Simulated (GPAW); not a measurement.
## Al K-edge XANES of Al2O3 (Corundum, R-3c)

Aim: the dependence of the Al K near-edge features of Al2O3 (Corundum, R-3c) on volume.

Method: X-ray absorption from dipole matrix elements to empty bands, plane-wave PAW revPBE, in GPAW 26.7.0.

Report form: the programs' logs are mostly left out.

### Step 1. The starting structure

Symmetry: R-3c, No. 167, trigonal system. Conventional cell: a = 4.760 Å, b = 4.760 Å, c = 12.996 Å, α = 90.00°, β = 90.00°, γ = 120.00°. Al has 6 O at 1.85 to 1.97 Å nearest. Nearest to O lie 4 Al at 1.85 to 1.97 Å. Farther neighbours and most contacts between anions are not listed.

### Step 2. Ground state of the crystal

A plain self-consistent run shows whether there is a gap, which decides the set-up of the core-hole run.

The input, scf.py:

```python
import numpy as np
from ase import Atoms
from ase.parallel import parprint, paropen
from gpaw import GPAW, PW, FermiDirac, Mixer, MixerDif, setup_paths
from gpaw.test import gen
setup_paths.insert(0, '.')
gen('Al', name='nch1s', xcname='revPBE', corehole=(1, 0, 0), write_xml=True)
from gpaw.mpi import world
world.barrier()

atoms = Atoms('Al4O6',
    cell=[[2.38025, 1.37423798, 4.33186667],
     [-2.38025, 1.37423798, 4.33186667],
     [0, -2.74847596, 4.33186667]],
    scaled_positions=[[0.85216, 0.85216, 0.85216],
     [0.64784, 0.64784, 0.64784],
     [0.14784, 0.14784, 0.14784],
     [0.35216, 0.35216, 0.35216],
     [0.05668, 0.75, 0.44332],
     [0.75, 0.44332, 0.05668],
     [0.44332, 0.05668, 0.75],
     [0.94332, 0.25, 0.55668],
     [0.25, 0.55668, 0.94332],
     [0.55668, 0.94332, 0.25]],
    pbc=True)
atoms.calc = calc = GPAW(legacy_gpaw=True, mode=PW(500, force_complex_dtype=True), xc='revPBE', setups={0: 'nch1s'},
    kpts={'size': (6, 6, 6), 'gamma': True}, occupations=FermiDirac(0.05),
    charge=0, mixer=Mixer(0.1, 5, 50), maxiter=150,
    convergence={'density': 0.0001, 'eigenstates': 1e-6}, txt='scf.txt')
energy = atoms.get_potential_energy() + calc.get_reference_energy()
ef = calc.get_fermi_level()
out = dict(energy=energy, fermi=ef, forces=atoms.get_forces().tolist())
parprint(f'all-electron energy {energy:.4f} eV, Fermi level {ef:.4f} eV')
ev = np.array([[calc.get_eigenvalues(k, s) for k in range(len(calc.get_ibz_k_points()))] for s in range(calc.get_number_of_spins())])
out['homo'], out['lumo'], out['counts'] = ev[ev < ef].max(), ev[ev > ef].min(), sorted(set((ev < ef).sum((0, 2)).tolist()))
out['filled'] = (ev[:, 0] < ef).sum(1).tolist()
import json
with paropen('out.json', 'w') as f:
    json.dump(out, f)
```

Launch:

```bash
> OMP_NUM_THREADS=1 mpirun -n 4 gpaw python scf.py
```

Wall time 46 s (4 MPI ranks of Intel Xeon Platinum 8375C at 2.90GHz (Ice Lake), shared host); peak memory 0.27 GiB; 3.1 min of CPU time.

The mesh shows a gap of 6.26 eV, so the hole is first treated in a charged cell, without the excited electron.

### Step 3. Cell without a hole, the energy reference

The photon energy needs a difference of total energies, so the cell and mesh of the coming hole run are first run without a hole.

This run holds the same structure in another cell (a 5.130 → 4.760 Å, b 5.130 → 4.760 Å, α 55.3 → 117.6°, β 55.3 → 90.0°, γ 55.3 → 60.0°).

scf.py: that of step 2 with these lines changed.

```diff
@@ -11,18 +11,18 @@
 atoms = Atoms('Al4O6',
-    cell=[[2.38025, 1.37423798, 4.33186667],
-     [-2.38025, 1.37423798, 4.33186667],
-     [0, -2.74847596, 4.33186667]],
-    scaled_positions=[[0.85216, 0.85216, 0.85216],
-     [0.64784, 0.64784, 0.64784],
-     [0.14784, 0.14784, 0.14784],
-     [0.35216, 0.35216, 0.35216],
-     [0.05668, 0.75, 0.44332],
-     [0.75, 0.44332, 0.05668],
-     [0.44332, 0.05668, 0.75],
-     [0.94332, 0.25, 0.55668],
-     [0.25, 0.55668, 0.94332],
-     [0.55668, 0.94332, 0.25]],
+    cell=[[-2.38025, 4.12271393, 0],
+     [2.38025, 4.12271393, 0],
+     [-2.38025, -1.37423798, -4.33186667]],
+    scaled_positions=[[0.85216, 0.29568, 0.44352],
+     [0.64784, 0.70432, 0.05648],
+     [0.14784, 0.70432, 0.55648],
+     [0.35216, 0.29568, 0.94352],
+     [0.75, 0.80668, 0.75],
+     [0.44332, 0.5, 0.75],
+     [0.05668, 0.19332, 0.75],
+     [0.25, 0.19332, 0.25],
+     [0.55668, 0.5, 0.25],
+     [0.94332, 0.80668, 0.25]],
     pbc=True)
 atoms.calc = calc = GPAW(legacy_gpaw=True, mode=PW(500, force_complex_dtype=True), xc='revPBE', setups={0: 'nch1s'},
-    kpts={'size': (6, 6, 6), 'gamma': True}, occupations=FermiDirac(0.05),
+    kpts={'size': (5, 5, 5), 'gamma': True}, occupations=FermiDirac(0.02),
     charge=0, mixer=Mixer(0.1, 5, 50), maxiter=150,
```

Run time: 23 s. Hardware: 4 MPI ranks; peak memory 0.24 GiB.

Reference energy: -38747.414 eV with the cores included.

### Step 4. Spectrum with FCH, Al atom 1

The holes are 4.8 Å apart. In GPAW the data set carries the hole's charge, so charge=0 means a charged cell and charge=-1 a neutral one. The excited electron is left out and a uniform background balances the charge. After the field has converged, empty bands are computed with the density fixed and the dipole matrix elements are summed.

The absorber has 3 O at 1.85 Å and 3 O at 1.97 Å (distorted octahedral, site symmetry 3).

The input, xas.py:

```python
import numpy as np
from ase import Atoms
from ase.parallel import parprint, paropen
from gpaw import GPAW, PW, FermiDirac, Mixer, MixerDif, setup_paths
from gpaw.test import gen
setup_paths.insert(0, '.')
gen('Al', name='fch1s', xcname='revPBE', corehole=(1, 0, 1), write_xml=True)
from gpaw.mpi import world
world.barrier()

atoms = Atoms('Al4O6',
    cell=[[-2.38025, 4.12271393, 0],
     [2.38025, 4.12271393, 0],
     [-2.38025, -1.37423798, -4.33186667]],
    scaled_positions=[[0.85216, 0.29568, 0.44352],
     [0.64784, 0.70432, 0.05648],
     [0.14784, 0.70432, 0.55648],
     [0.35216, 0.29568, 0.94352],
     [0.75, 0.80668, 0.75],
     [0.44332, 0.5, 0.75],
     [0.05668, 0.19332, 0.75],
     [0.25, 0.19332, 0.25],
     [0.55668, 0.5, 0.25],
     [0.94332, 0.80668, 0.25]],
    pbc=True)
atoms.calc = calc = GPAW(legacy_gpaw=True, mode=PW(500, force_complex_dtype=True), xc='revPBE', setups={0: 'fch1s'},
    kpts={'size': (5, 5, 5), 'gamma': True}, occupations=FermiDirac(0.02),
    charge=0, mixer=Mixer(0.1, 5, 50), maxiter=150,
    convergence={'density': 0.0001, 'eigenstates': 1e-6}, txt='scf.txt')
energy = atoms.get_potential_energy() + calc.get_reference_energy()
ef = calc.get_fermi_level()
out = dict(energy=energy, fermi=ef, forces=atoms.get_forces().tolist())
parprint(f'all-electron energy {energy:.4f} eV, Fermi level {ef:.4f} eV')
ev = np.array([[calc.get_eigenvalues(k, s) for k in range(len(calc.get_ibz_k_points()))] for s in range(calc.get_number_of_spins())])
out['homo'], out['lumo'], out['counts'] = ev[ev < ef].max(), ev[ev > ef].min(), sorted(set((ev < ef).sum((0, 2)).tolist()))
out['filled'] = (ev[:, 0] < ef).sum(1).tolist()

from ase.units import Ha
from gpaw.xas import dipole_matrix_elements
nb = int(calc.get_number_of_electrons() / 2) + 54
top, nb = nb, nb + 8 + nb // 12
nscf = calc.fixed_density(kpts={'size': (7, 7, 7), 'gamma': True}, nbands=nb,
    convergence={'bands': top, 'eigenstates': 5e-3}, maxiter=60, txt='nscf.txt')
cell = atoms.cell.array
ops = [cell.T @ U.T @ np.linalg.inv(cell.T) for U in nscf.wfs.kd.symmetry.op_scc]
filled = [24]  # bands filled in the ground state, by spin
E = np.arange(-6, 34, 0.1)
fwhm = np.interp(E, [4, 25], [0.9, 3.5])
Y, X, zero, highest = 0, 0, 1e9, 1e9
for spin in range(nscf.get_number_of_spins()):
    wfs = nscf.wfs
    mine = wfs.bd.get_slice()  # this rank's bands
    A = dipole_matrix_elements(wfs.setups[0])
    eps = np.zeros((wfs.kd.nibzkpts, nb))
    d = np.zeros((3, A.shape[1], wfs.kd.nibzkpts, nb), complex)
    for kpt in wfs.kpt_u:
        if kpt.s == spin and 0 in kpt.P_ani:
            eps[kpt.k, mine] = kpt.eps_n * Ha
            d[:, :, kpt.k, mine] = (kpt.weight * wfs.nspins / 2) ** 0.5 * np.inner(A, kpt.P_ani[0])
    world.sum(eps)
    world.sum(d)
    T = np.einsum('amkn,bmkn->abkn', d, d.conj()).real
    T = sum(np.einsum('ai,ijkn,bj->abkn', R, T, R) for R in ops) / len(ops)
    empty = np.ones_like(eps, bool) & (np.arange(nb) >= filled[spin])
    zero, highest = min(zero, eps[empty].min()), min(highest, eps[:, top - 1].min())
    lines = [(eps, T, empty)] if spin == 0 else lines + [(eps, T, empty)]
for eps, T, empty in lines:
    f = np.einsum('aakn->akn', T).reshape(3, -1)
    x = eps.ravel() - zero
    w = np.interp(x, E, fwhm) / 2.35482
    g = np.exp(-0.5 * ((E[:, None] - x) / w) ** 2) / (w * (2 * np.pi) ** 0.5)
    Y = Y + (f * empty.ravel()) @ g.T
    X = X + (f * ~empty.ravel()) @ g.T
out.update(E=E.round(2).tolist(), xas=Y.tolist(), xes=X.tolist(), zero=zero, valid=highest - zero, nk=len(eps), nb=nb)
for i in range(0, len(E), 10):
    parprint(f'{E[i]:7.2f}', *(f'{v:10.3e}' for v in Y[:, i]))
import json
with paropen('out.json', 'w') as f:
    json.dump(out, f)
```

Launch:

```bash
> OMP_NUM_THREADS=1 mpirun -n 4 gpaw python xas.py
```

It took 89 s on 4 MPI ranks; peak memory 0.52 GiB; 5.9 min of CPU time.

The Al K spectrum, Al atom 1, full core hole (charged cell) (energy from the lowest empty level; intensity scaled to a mean of 1 over the first 20 eV; polarised curves are means over the symmetry-equivalent atoms):

```tsv
E (eV)	isotropic	ε ⊥ c	ε ∥ c
-2.0	0.00	0.00	0.00
-1.5	0.00	0.00	0.00
-1.0	0.00	0.00	0.00
-0.5	0.00	0.00	0.00
0.0	0.00	0.00	0.00
0.5	0.00	0.00	0.01
1.0	0.01	0.01	0.02
1.5	0.03	0.02	0.05
2.0	0.03	0.02	0.05
2.5	0.08	0.05	0.14
3.0	0.72	0.64	0.89
3.5	2.33	2.15	2.70
4.0	3.37	2.81	4.50
4.5	3.35	2.89	4.28
5.0	2.80	2.90	2.61
5.5	2.11	2.37	1.59
6.0	1.58	1.76	1.20
6.5	1.44	1.61	1.10
7.0	1.50	1.63	1.25
7.5	1.60	1.62	1.55
8.0	1.73	1.72	1.74
8.5	1.88	1.90	1.83
9.0	1.76	1.76	1.75
9.5	1.31	1.25	1.42
10.0	0.86	0.80	0.97
10.5	0.64	0.67	0.58
11.0	0.62	0.75	0.36
11.5	0.68	0.88	0.28
12.0	0.72	0.94	0.28
12.5	0.70	0.89	0.31
13.0	0.64	0.79	0.34
13.5	0.59	0.69	0.39
14.0	0.58	0.63	0.47
14.5	0.59	0.61	0.56
15.0	0.61	0.59	0.65
15.5	0.61	0.56	0.71
16.0	0.60	0.53	0.74
16.5	0.58	0.50	0.74
17.0	0.56	0.47	0.73
17.5	0.53	0.44	0.70
18.0	0.50	0.42	0.67
18.5	0.48	0.40	0.64
19.0	0.46	0.39	0.61
19.5	0.45	0.39	0.57
20.0	0.44	0.39	0.52
20.5	0.43	0.40	0.49
21.0	0.43	0.41	0.46
21.5	0.44	0.43	0.45
22.0	0.45	0.45	0.45
22.5	0.47	0.47	0.45
23.0	0.47	0.48	0.45
23.5	0.48	0.49	0.45
24.0	0.47	0.49	0.43
24.5	0.46	0.49	0.41
25.0	0.45	0.49	0.39
25.5	0.45	0.48	0.37
26.0	0.44	0.48	0.35
26.5	0.43	0.48	0.33
27.0	0.42	0.48	0.31
27.5	0.42	0.48	0.30
```

Main maxima below 24 eV (height): 4.2 eV (3.46), 8.6 eV (1.88) and 12.1 eV (0.72). A K edge sees empty p states on the absorber.

The hole costs E(hole) − E(ground) = 1563.25 eV, and the lowest empty level of the hole cell on the spectrum's mesh lies at 11.92 eV, which puts the zero at 1575.17 eV. One term is added: -13.99 eV, since the hole is spin-paired here and a spin-polarised one costs that much less in the free atom (computed apart). The photon energy is then 1561.18 eV. The tabulated edge of the element is 1559 eV. The functional and the charged cell's background leave an error of a few eV in such absolute values.

### Step 5. Cell without a hole, the energy reference

The cell changes for the next run, so it gets a reference energy of its own.

The cell differs from the one that the last finished run ended in (a 4.760 → 4.663 Å, b 4.760 → 4.663 Å, c 5.130 → 5.025 Å).

scf.py: that of step 3 with these lines changed.

```diff
@@ -11,5 +11,5 @@
 atoms = Atoms('Al4O6',
-    cell=[[-2.38025, 4.12271393, 0],
-     [2.38025, 4.12271393, 0],
-     [-2.38025, -1.37423798, -4.33186667]],
+    cell=[[-2.33165984, 4.0385533, 0],
+     [2.33165984, 4.0385533, 0],
+     [-2.33165984, -1.34618443, -4.24343641]],
     scaled_positions=[[0.85216, 0.29568, 0.44352],
```

Launch:

```bash
> OMP_NUM_THREADS=1 mpirun -n 4 gpaw python scf.py
```

Run time: 23 s. Hardware: 4 MPI ranks; peak memory 0.24 GiB.

Reference energy: -38746.682 eV with the cores included.

### Step 6. Spectrum with FCH, Al atom 1

Shorter bonds are expected to push antibonding states and scattering resonances up, and longer ones down; the cell is scaled to test that.

Changed against the first core-hole run: volume scale from 1 to 0.94.

xas.py: that of step 4 with these lines changed.

```diff
@@ -11,5 +11,5 @@
 atoms = Atoms('Al4O6',
-    cell=[[-2.38025, 4.12271393, 0],
-     [2.38025, 4.12271393, 0],
-     [-2.38025, -1.37423798, -4.33186667]],
+    cell=[[-2.33165984, 4.0385533, 0],
+     [2.33165984, 4.0385533, 0],
+     [-2.33165984, -1.34618443, -4.24343641]],
     scaled_positions=[[0.85216, 0.29568, 0.44352],
@@ -39,3 +39,3 @@
 from gpaw.xas import dipole_matrix_elements
-nb = int(calc.get_number_of_electrons() / 2) + 54
+nb = int(calc.get_number_of_electrons() / 2) + 51
 top, nb = nb, nb + 8 + nb // 12
```

Launch:

```bash
> OMP_NUM_THREADS=1 mpirun -n 4 gpaw python xas.py
```

The job ended after 85 s (4 MPI ranks; peak memory 0.5 GiB; 5.6 min of CPU time).

```tsv
E (eV)	first run	this run
-2.0	0.00	0.00
-1.0	0.00	0.00
0.0	0.00	0.00
1.0	0.01	0.02
2.0	0.03	0.05
3.0	0.72	1.44
4.0	3.37	3.26
5.0	2.80	2.35
6.0	1.58	1.35
7.0	1.50	1.43
8.0	1.73	1.76
9.0	1.76	1.74
10.0	0.86	0.84
11.0	0.62	0.65
12.0	0.72	0.73
13.0	0.64	0.63
14.0	0.58	0.60
15.0	0.61	0.65
16.0	0.60	0.64
17.0	0.56	0.57
18.0	0.50	0.51
19.0	0.46	0.47
20.0	0.44	0.44
21.0	0.43	0.43
22.0	0.45	0.45
23.0	0.47	0.47
24.0	0.47	0.47
25.0	0.45	0.46
26.0	0.44	0.44
27.0	0.42	0.43
```

The scaled spectrum changes by 15 % r.m.s. A shift of -0.2 eV leaves 7 %. The highest intensity below 16 eV goes from 4.2 eV (3.46) to 3.9 eV (3.28).

The photon energy of the zero moves by +0.50 eV.

### Step 7. Cell without a hole, the energy reference

The cell differs from the one that the last finished run ended in (a 4.663 → 4.712 Å, b 4.663 → 4.712 Å, c 5.025 → 5.078 Å).

scf.py: that of step 5 with these lines changed.

```diff
@@ -11,5 +11,5 @@
 atoms = Atoms('Al4O6',
-    cell=[[-2.33165984, 4.0385533, 0],
-     [2.33165984, 4.0385533, 0],
-     [-2.33165984, -1.34618443, -4.24343641]],
+    cell=[[-2.35620543, 4.08106751, 0],
+     [2.35620543, 4.08106751, 0],
+     [-2.35620543, -1.36035584, -4.28810745]],
     scaled_positions=[[0.85216, 0.29568, 0.44352],
```

Launch:

```bash
> OMP_NUM_THREADS=1 mpirun -n 4 gpaw python scf.py
```

Wall time 25 s (4 MPI ranks); peak memory 0.24 GiB; 98 s of CPU time.

Reference energy: -38747.121 eV with the cores included.

### Step 8. Spectrum with FCH, Al atom 1

Changed against the first core-hole run: volume scale from 1 to 0.97.

xas.py: that of step 6 with these lines changed.

```diff
@@ -11,5 +11,5 @@
 atoms = Atoms('Al4O6',
-    cell=[[-2.33165984, 4.0385533, 0],
-     [2.33165984, 4.0385533, 0],
-     [-2.33165984, -1.34618443, -4.24343641]],
+    cell=[[-2.35620543, 4.08106751, 0],
+     [2.35620543, 4.08106751, 0],
+     [-2.35620543, -1.36035584, -4.28810745]],
     scaled_positions=[[0.85216, 0.29568, 0.44352],
@@ -39,3 +39,3 @@
 from gpaw.xas import dipole_matrix_elements
-nb = int(calc.get_number_of_electrons() / 2) + 51
+nb = int(calc.get_number_of_electrons() / 2) + 52
 top, nb = nb, nb + 8 + nb // 12
```

Launch:

```bash
> OMP_NUM_THREADS=1 mpirun -n 4 gpaw python xas.py
```

It took 86 s on 4 MPI ranks; peak memory 0.51 GiB.

```tsv
E (eV)	first run	this run
-2.0	0.00	0.00
-1.0	0.00	0.00
0.0	0.00	0.00
1.0	0.01	0.02
2.0	0.03	0.04
3.0	0.72	1.02
4.0	3.37	3.38
5.0	2.80	2.58
6.0	1.58	1.44
7.0	1.50	1.47
8.0	1.73	1.74
9.0	1.76	1.76
10.0	0.86	0.85
11.0	0.62	0.63
12.0	0.72	0.72
13.0	0.64	0.64
14.0	0.58	0.59
15.0	0.61	0.63
16.0	0.60	0.62
17.0	0.56	0.57
18.0	0.50	0.51
19.0	0.46	0.46
20.0	0.44	0.44
21.0	0.43	0.43
22.0	0.45	0.45
23.0	0.47	0.47
24.0	0.47	0.47
25.0	0.45	0.46
26.0	0.44	0.44
27.0	0.42	0.43
```

Against the first run the r.m.s. difference is 7 %. The highest intensity below 16 eV goes from 4.2 eV (3.46) to 4.1 eV (3.39).

The photon energy of the zero moves by +0.24 eV.

### Step 9. Reference energy of the cell

The cell differs from the one that the last finished run ended in (a 4.712 → 4.808 Å, b 4.712 → 4.808 Å, c 5.078 → 5.181 Å).

scf.py: that of step 7 with these lines changed.

```diff
@@ -11,5 +11,5 @@
 atoms = Atoms('Al4O6',
-    cell=[[-2.35620543, 4.08106751, 0],
-     [2.35620543, 4.08106751, 0],
-     [-2.35620543, -1.36035584, -4.28810745]],
+    cell=[[-2.40381836, 4.16353554, 0],
+     [2.40381836, 4.16353554, 0],
+     [-2.40381836, -1.38784518, -4.37475923]],
     scaled_positions=[[0.85216, 0.29568, 0.44352],
```

Launch:

```bash
> OMP_NUM_THREADS=1 mpirun -n 4 gpaw python scf.py
```

The job ended after 23 s (4 MPI ranks; peak memory 0.24 GiB).

Reference energy: -38747.581 eV with the cores included.

### Step 10. Spectrum with FCH, Al atom 1

Changed against the first core-hole run: volume scale from 1 to 1.03.

xas.py: that of step 8 with these lines changed.

```diff
@@ -11,5 +11,5 @@
 atoms = Atoms('Al4O6',
-    cell=[[-2.35620543, 4.08106751, 0],
-     [2.35620543, 4.08106751, 0],
-     [-2.35620543, -1.36035584, -4.28810745]],
+    cell=[[-2.40381836, 4.16353554, 0],
+     [2.40381836, 4.16353554, 0],
+     [-2.40381836, -1.38784518, -4.37475923]],
     scaled_positions=[[0.85216, 0.29568, 0.44352],
@@ -39,3 +39,3 @@
 from gpaw.xas import dipole_matrix_elements
-nb = int(calc.get_number_of_electrons() / 2) + 52
+nb = int(calc.get_number_of_electrons() / 2) + 55
 top, nb = nb, nb + 8 + nb // 12
```

Launch:

```bash
> OMP_NUM_THREADS=1 mpirun -n 4 gpaw python xas.py
```

Run time: 88 s. Hardware: 4 MPI ranks; peak memory 0.53 GiB.

```tsv
E (eV)	first run	this run
-2.0	0.00	0.00
-1.0	0.00	0.00
0.0	0.00	0.00
1.0	0.01	0.01
2.0	0.03	0.03
3.0	0.72	0.52
4.0	3.37	3.25
5.0	2.80	3.02
6.0	1.58	1.75
7.0	1.50	1.53
8.0	1.73	1.72
9.0	1.76	1.74
10.0	0.86	0.87
11.0	0.62	0.61
12.0	0.72	0.71
13.0	0.64	0.63
14.0	0.58	0.57
15.0	0.61	0.59
16.0	0.60	0.59
17.0	0.56	0.55
18.0	0.50	0.50
19.0	0.46	0.46
20.0	0.44	0.44
21.0	0.43	0.43
22.0	0.45	0.45
23.0	0.47	0.48
24.0	0.47	0.47
25.0	0.45	0.45
26.0	0.44	0.43
27.0	0.42	0.42
```

Against the first run the r.m.s. difference is 7 %. The highest intensity below 16 eV goes from 4.2 eV (3.46) to 4.4 eV (3.51).

The photon energy of the zero moves by -0.22 eV.

### Step 11. Reference energy of the cell

The cell differs from the one that the last finished run ended in (a 4.808 → 4.854 Å, b 4.808 → 4.854 Å, c 5.181 → 5.231 Å).

scf.py: that of step 9 with these lines changed.

```diff
@@ -11,5 +11,5 @@
 atoms = Atoms('Al4O6',
-    cell=[[-2.40381836, 4.16353554, 0],
-     [2.40381836, 4.16353554, 0],
-     [-2.40381836, -1.38784518, -4.37475923]],
+    cell=[[-2.42693342, 4.20357199, 0],
+     [2.42693342, 4.20357199, 0],
+     [-2.42693342, -1.40119066, -4.4168268]],
     scaled_positions=[[0.85216, 0.29568, 0.44352],
```

Launch:

```bash
> OMP_NUM_THREADS=1 mpirun -n 4 gpaw python scf.py
```

Wall time 29 s (4 MPI ranks); peak memory 0.25 GiB.

Reference energy: -38747.623 eV with the cores included.

(Part 1 of 2 ends here.)

[Logs are printed without paths, hosts, clocks, repeated set-up lines and the standing remarks that a program may print on its own settings, such as how far it seeks lower states.]

[Hosts, paths, dates, database ids (printed as entryN), source tags and the programs' standing remarks are cut or masked in the printed files.]

[Lists of maxima count a maximum above −3 eV only where it reaches 4 % of the highest in the window and stands out from its surroundings by 2 % of it (1.5 % where it reaches 55 %); shoulders and weaker maxima are passed over, and of the rest the first, up to two pre-edge ones and the few strongest are named.]
